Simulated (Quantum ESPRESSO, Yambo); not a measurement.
# A GW chain in Yambo: CaS (Oldhamite), part 2 of 3

Aim: the G0W0 gap of CaS (Oldhamite) on PBE, step by step.

Quantum ESPRESSO 7.5 and Yambo 5.3.0; PBE and many-body steps on it, plane waves. Known limits of the many-body steps: not at the basis limit; coarse k mesh.

So far. Step 2 (Ground state): The gap is indirect, with the least direct gap 0.81 eV higher. Step 3 (Bands along the symmetry lines): The gap is 2.353 eV, as in the run before at this level.

The database entry behind the starting cell differs from later determinations by our own check (0.1 to 0.3 % short, probably kX units), so it need not match the best structure at ambient conditions.

## (4) Empty states on the mesh, 4×4×4 mesh, 112 bands

Level of this step: DFT, PBE, plane waves, norm-conserving pseudopotentials (Quantum ESPRESSO).

The sums over transitions need many empty states on a uniform mesh; this step solves for them.

File pw.in:

```
&control
  calculation = 'nscf'
  prefix = 'x'
  outdir = 'o'
  pseudo_dir = 'pseudo'
/
&system
  ibrav = 0
  nat = 2
  ntyp = 2
  ecutwfc = 56.0
  nbnd = 112
  force_symmorphic = .true.
/
&electrons
  conv_thr = 1e-9
  electron_maxstep = 80
  diago_full_acc = .true.
  diago_thr_init = 5e-6
/
ATOMIC_SPECIES
  Ca 40.078 Ca.upf
  S 32.06 S.upf
CELL_PARAMETERS angstrom
  -0.0000000000 2.8430000000 2.8430000000
  2.8430000000 0.0000000000 2.8430000000
  2.8430000000 2.8430000000 0.0000000000
ATOMIC_POSITIONS crystal
  Ca 0.0000000000 0.0000000000 0.0000000000
  S 0.5000000000 0.5000000000 0.5000000000
K_POINTS automatic
  4 4 4 0 0 0
```

Started as:

```sh
OMP_NUM_THREADS=1 mpirun -n 4 pw.x -nk 4 -in pw.in > pw.out
```

Output:

```text
[banner, memory and clock lines left out]
Program PWSCF v.7.5 starts

     Atomic positions and unit cell read from directory:
     o/x.save/

     Message from routine setup:
     using ibrav=0 with symmetry is DISCOURAGED, use correct ibrav instead

     G-vector sticks info

     bravais-lattice index     =            0
     lattice parameter (alat)  =       7.5979  a.u.
     unit-cell volume          =     310.1396 (a.u.)^3
     number of atoms/cell      =            2
     number of atomic types    =            2
     number of electrons       =        16.00
     number of Kohn-Sham states=          112
     kinetic-energy cutoff     =      56.0000  Ry
     charge density cutoff     =     224.0000  Ry
     Exchange-correlation= PBE
                           (   1   4   3   4   0   0   0)

     celldm(1)=   7.597850  celldm(2)=   0.000000  celldm(3)=   0.000000
     celldm(4)=   0.000000  celldm(5)=   0.000000  celldm(6)=   0.000000

     crystal axes: (cart. coord. in units of alat)
               a(1) = (  -0.000000   0.707107   0.707107 )
               a(2) = (   0.707107   0.000000   0.707107 )
               a(3) = (   0.707107   0.707107   0.000000 )

     reciprocal axes: (cart. coord. in units 2 pi/alat)
               b(1) = ( -0.707107  0.707107  0.707107 )
               b(2) = (  0.707107 -0.707107  0.707107 )
               b(3) = (  0.707107  0.707107 -0.707107 )
     Pseudo is Norm-conserving + core correction, Zval = 10.0
     Generated using ONCVPSP code by D. R. Hamann
     Using radial grid of 1766 points,  6 beta functions with:
     Pseudo is Norm-conserving + core correction, Zval =  6.0
     Generated using ONCVPSP code by D. R. Hamann
     Using radial grid of 1146 points,  6 beta functions with:
     Ca               10.00    40.07800     Ca( 1.00)
     S                 6.00    32.06000     S ( 1.00)

     48 Sym. Ops., with inversion, found

   Cartesian axes

     site n.     atom                  positions (alat units)
         1        Ca     tau(   1) = (   0.0000000   0.0000000   0.0000000  )
         2        S      tau(   2) = (   0.7071068   0.7071068   0.7071068  )

     number of k points=     8
                       cart. coord. in units 2pi/alat
        k(    1) = (   0.0000000   0.0000000   0.0000000), wk =   0.0312500
        k(    2) = (   0.1767767   0.1767767  -0.1767767), wk =   0.2500000
        k(    3) = (  -0.3535534  -0.3535534   0.3535534), wk =   0.1250000
[...]
k(    7) = (  -0.7071068   0.0000000   0.0000000), wk =   0.0937500
        k(    8) = (  -0.7071068   0.3535534   0.0000000), wk =   0.1875000

     Dense  grid:    17477 G-vectors     FFT dimensions: (  40,  40,  40)

     The potential is recalculated from file :
     o/x.save/charge-density

     Starting wfcs are    9 randomized atomic wfcs +  103 random wfcs

     Band Structure Calculation

     End of band structure calculation

          k = 0.0000 0.0000 0.0000 (  2133 PWs)   bands (ev):

   -33.1249 -14.0989 -14.0989 -14.0989  -5.2457   6.0894   6.0894   6.0894
    10.2521  10.2521  10.2521  10.2720  10.8440  10.8440  16.9591  19.1356
    19.1356  19.1356  22.0462  22.0462  22.8303  22.8303  22.8303  30.1795
[...]
k = 0.1768 0.1768-0.1768 (  2190 PWs)   bands (ev):

[...]
k =-0.3536-0.3536 0.3536 (  2186 PWs)   bands (ev):

[...]
86.8095  88.4221  88.4221  88.7445  89.1164  93.6849  93.8713  93.8713
    93.9654  93.9654  94.1131  94.3312  94.4615  95.2295  95.2295  95.8371

          k = 0.3536 0.0000 0.0000 (  2181 PWs)   bands (ev):

     [... further k-points ...]

     highest occupied, lowest unoccupied level (ev):     6.0894    8.4427

     XML data file, pseudopotentials, collected wavefunctions
```

The job ended after 5.6 s (4 MPI ranks of Intel Xeon Platinum 8259CL at 2.50GHz (Skylake/Cascade Lake), shared host; peak memory 0.3 GiB).

This step gave:

| Item | Value |
| --- | --- |
| gap | 2.353 eV |
| k of the valence top | 0, 0, 0 |
| k of the conduction bottom | 0, -0.5, -0.5 |
| least direct gap | 3.162 eV |
| k points computed | 8 |
| lowest point of the top converged band, above the valence top | 85.8463 eV |

On this mesh the gap is 2.353 eV.

## (5) Conversion and set-up

This step: Yambo 5.3.0; conversion and set-up on PBE, plane waves, norm-conserving pseudopotentials.

The states are converted to the many-body program's format and the q mesh is built.

Started as:

```sh
(cd o/x.save; p2y > p2y.log; mv SAVE ../..); yambo > setup.log
```

Output:

```text
 Yambo, version 5.3.0

 [02] CORE Variables Setup
 =========================

  [02.01] Unit cells
  ==================

  Cell kind             :  FCC
  Atoms in the cell     :  Ca  S
  number of Ca atoms    :  1
  number of S  atoms    :  1

  List of atomic masses
  Mass of Ca    :  40.07800
  Mass of S     :  32.06000

  List of atomic coordinates    : [cc]
  Ca1       :  0.000000  0.000000  0.000000  order 1
  S1       :  5.372491  5.372491  5.372491  order 2

  Alat factors          :  5.372491  5.372491  5.372491 [a.u.]
  Direct lattice volume :  310.1396 [a.u.]
  Direct lattice vectors:  A[ 1 ]  A[ 2 ]  A[ 3 ]
   A[ 1 ]: -0.000000  1.000000  1.000000  [iru]
  -0.000000  5.372491  5.372491  [cc]
   A[ 2 ]:  1.000000  0.000000  1.000000  [iru]
   5.372491  0.000000  5.372491  [cc]
   A[ 3 ]:  1.000000  1.000000  0.000000  [iru]
   5.372491  5.372491  0.000000  [cc]

  Recip. lattice volume :  0.799802 [a.u.]
  Recip. lattice vectors:  B[ 1 ]  B[ 2 ]  B[ 3 ]
   B[ 1 ]: -0.500000  0.500000  0.500000  [iku]
  -0.584755  0.584755  0.584755  [cc]
   B[ 2 ]:  0.500000 -0.500000  0.500000  [iku]
   0.584755 -0.584755  0.584755  [cc]
   B[ 3 ]:  0.500000  0.500000 -0.500000  [iku]
   0.584755  0.584755 -0.584755  [cc]

  [02.02] Symmetries
  ==================

  Inversion symmetry    : yes
  Spatial inversion     : yes
  Inversion index       :  25
  K-space Time-reversal : no
  Magnetic symmetries   : no
  Group table correct   : yes
  Symmetries units      :  [cc]

   [S  1]:   1.0000      0.34961E-16  0.34961E-16  0.34961E-16   1.0000     -0.34961E-16 -0.34961E-16 -0.34961E-16   1.0000
   [S  2]:  -1.0000     -0.34961E-16  0.34961E-16 -0.34961E-16  -1.0000     -0.34961E-16  0.34961E-16  0.34961E-16   1.0000
   [S  3]:  -1.0000      0.34961E-16 -0.34961E-16 -0.34961E-16   1.0000      0.34961E-16  0.34961E-16 -0.34961E-16  -1.0000
[...]
[... 36 further rows ...]
   [S 47]:  0.34961E-16   1.0000     -0.34961E-16 -0.34961E-16  0.34961E-16  -1.0000       1.0000     -0.34961E-16  0.34961E-16
   [S 48]:  0.34961E-16  -1.0000      0.34961E-16 -0.34961E-16 -0.34961E-16   1.0000       1.0000      0.34961E-16 -0.34961E-16

  [02.03] Reciprocal space
  ========================

  nG shells         :  220
  nG charge         :  17477
  nG WFs            :  2721
  nC WFs            :  2209
  G-vecs. in first 22 shells:  [ Number ]
     1    9   15   27   51   59   65   89  113
    137   169   181   229   259   283   307   331   339
    387   411   459   531
  ...
  Shell energy in first 22 shells:  [ mHa ]
    0.00000      512.908      683.877      1367.75      1880.66      2051.63      2735.51      3248.42      3419.39
    4103.26      4616.17      5471.02      5983.93      6154.90      6838.77      7351.68      7522.65      8206.53
    8719.44      8890.41      9574.28      10087.2
  ...

  [02.04] K-grid lattice
  ======================

[...]
BZ  K-points                                      :   64

  K/Q-points units:
  rlu = crystal or reduced units; cc = cartesian coordinates; iku = interal k-units

  K [1]          [rlu]:  0.000000  0.000000  0.000000
         WF components:  2133
  K [2]          [rlu]: -0.43180E-17 -0.43180E-17  0.25000
         WF components:  2190
  K [3]          [rlu]:  0.86360E-17  0.86360E-17 -0.50000
         WF components:  2186
  K [4]          [rlu]:  0.84681E-17  0.25000      0.25000
         WF components:  2181
  K [5]          [rlu]: -0.26870E-16  0.25000     -0.50000
         WF components:  2200
  [... 2 further k-points ...]
  K [8]          [rlu]:  0.250000 -0.500000 -0.250000
         WF components:  2208

  [02.05] Energies & Occupations
  ==============================

  [X] === General ===
  [X] Electronic Temperature                        :  0.000000  0.000000 [eV K]
  [X] Bosonic    Temperature                        :  0.000000  0.000000 [eV K]
  [X] Finite Temperature mode                       : no
  [X] El. density                                   :  0.34814E+24 [cm-3]
  [X] Fermi Level                                   :  6.089354 [eV]

  [X] === Gaps and Widths ===
  [X] Conduction Band Min                           :  2.353334 [eV]
  [X] Valence Band Max                              :  0.000000 [eV]
  [X] Filled Bands                                  :   8
  [X] Empty Bands                                   :    9  112
  [X] Direct Gap                                    :  3.162367 [eV]
  [X] Direct Gap localized at k                     :   7
  [X] Indirect Gap                                  :  2.353334 [eV]
  [X] Indirect Gap between kpts                     :   1   7
  [X] Last valence band width                       :  1.553289 [eV]
  [X] 1st conduction band width                     :  2.871780 [eV]

  E @ K [1]:  [eV]
   -39.214      -20.188      -20.188      -20.188      -11.335     -0.19219E-08 -0.76056E-09   0.0000
    4.16274   4.16274   4.16274   4.18265   4.75465   4.75465  10.86970  13.04629
  occ @ K [1]
   2.000000  2.000000  2.000000  2.000000  2.000000  2.000000  2.000000  2.000000
[...]
E @ K [2]:  [eV]
[...]
occ @ K [2]
[...]
E @ K [3]:  [eV]
[...]
occ @ K [3]
[...]
E @ K [4]:  [eV]
[...]
occ @ K [4]
[...]
E @ K [5]:  [eV]
[...]
occ @ K [5]
[...]
[... 2 further k-points ...]
  E @ K [8]:  [eV]
[...]
occ @ K [8]
   2.000000  2.000000  2.000000  2.000000  2.000000  2.000000  2.000000  2.000000
   0.000000  0.000000  0.000000  0.000000  0.000000  0.000000  0.000000  0.000000

 [03] Transferred momenta grid and indexing
 ==========================================

 IBZ Q-points                                      :   8
 BZ  Q-points                                      :   64

 K/Q-points units:
 rlu = crystal or reduced units; cc = cartesian coordinates; iku = interal k-units

 Q [1]          [rlu]:  0.000000  0.000000  0.000000
 Q [2]          [rlu]: -0.43180E-17 -0.43180E-17  0.25000
 Q [3]          [rlu]:  0.86360E-17  0.86360E-17 -0.50000
[...]
Q [7]          [rlu]: -0.11187E-15 -0.50000     -0.50000
 Q [8]          [rlu]:  0.250000 -0.500000 -0.250000

  [03.01] X indexes
  =================

   [03.01.01] Sigma indexes
   ========================

 [06] Game Over & Game summary
```

(Part 2 of 3 ends here.)

[Paths, hosts, dates, memory and timing lines, banners, echoed tables and standing remarks are left out of the program output.]

[Logs are printed without paths, hosts, clocks, repeated set-up lines and the standing remarks that a program may print on its own settings, such as how far it seeks lower states.]

[Runs of the session that timed out or met a known fault of the program may be left out.]

[Hosts, paths, dates, database ids (printed as entryN), source tags and the programs' standing remarks are cut or masked in the printed files.]
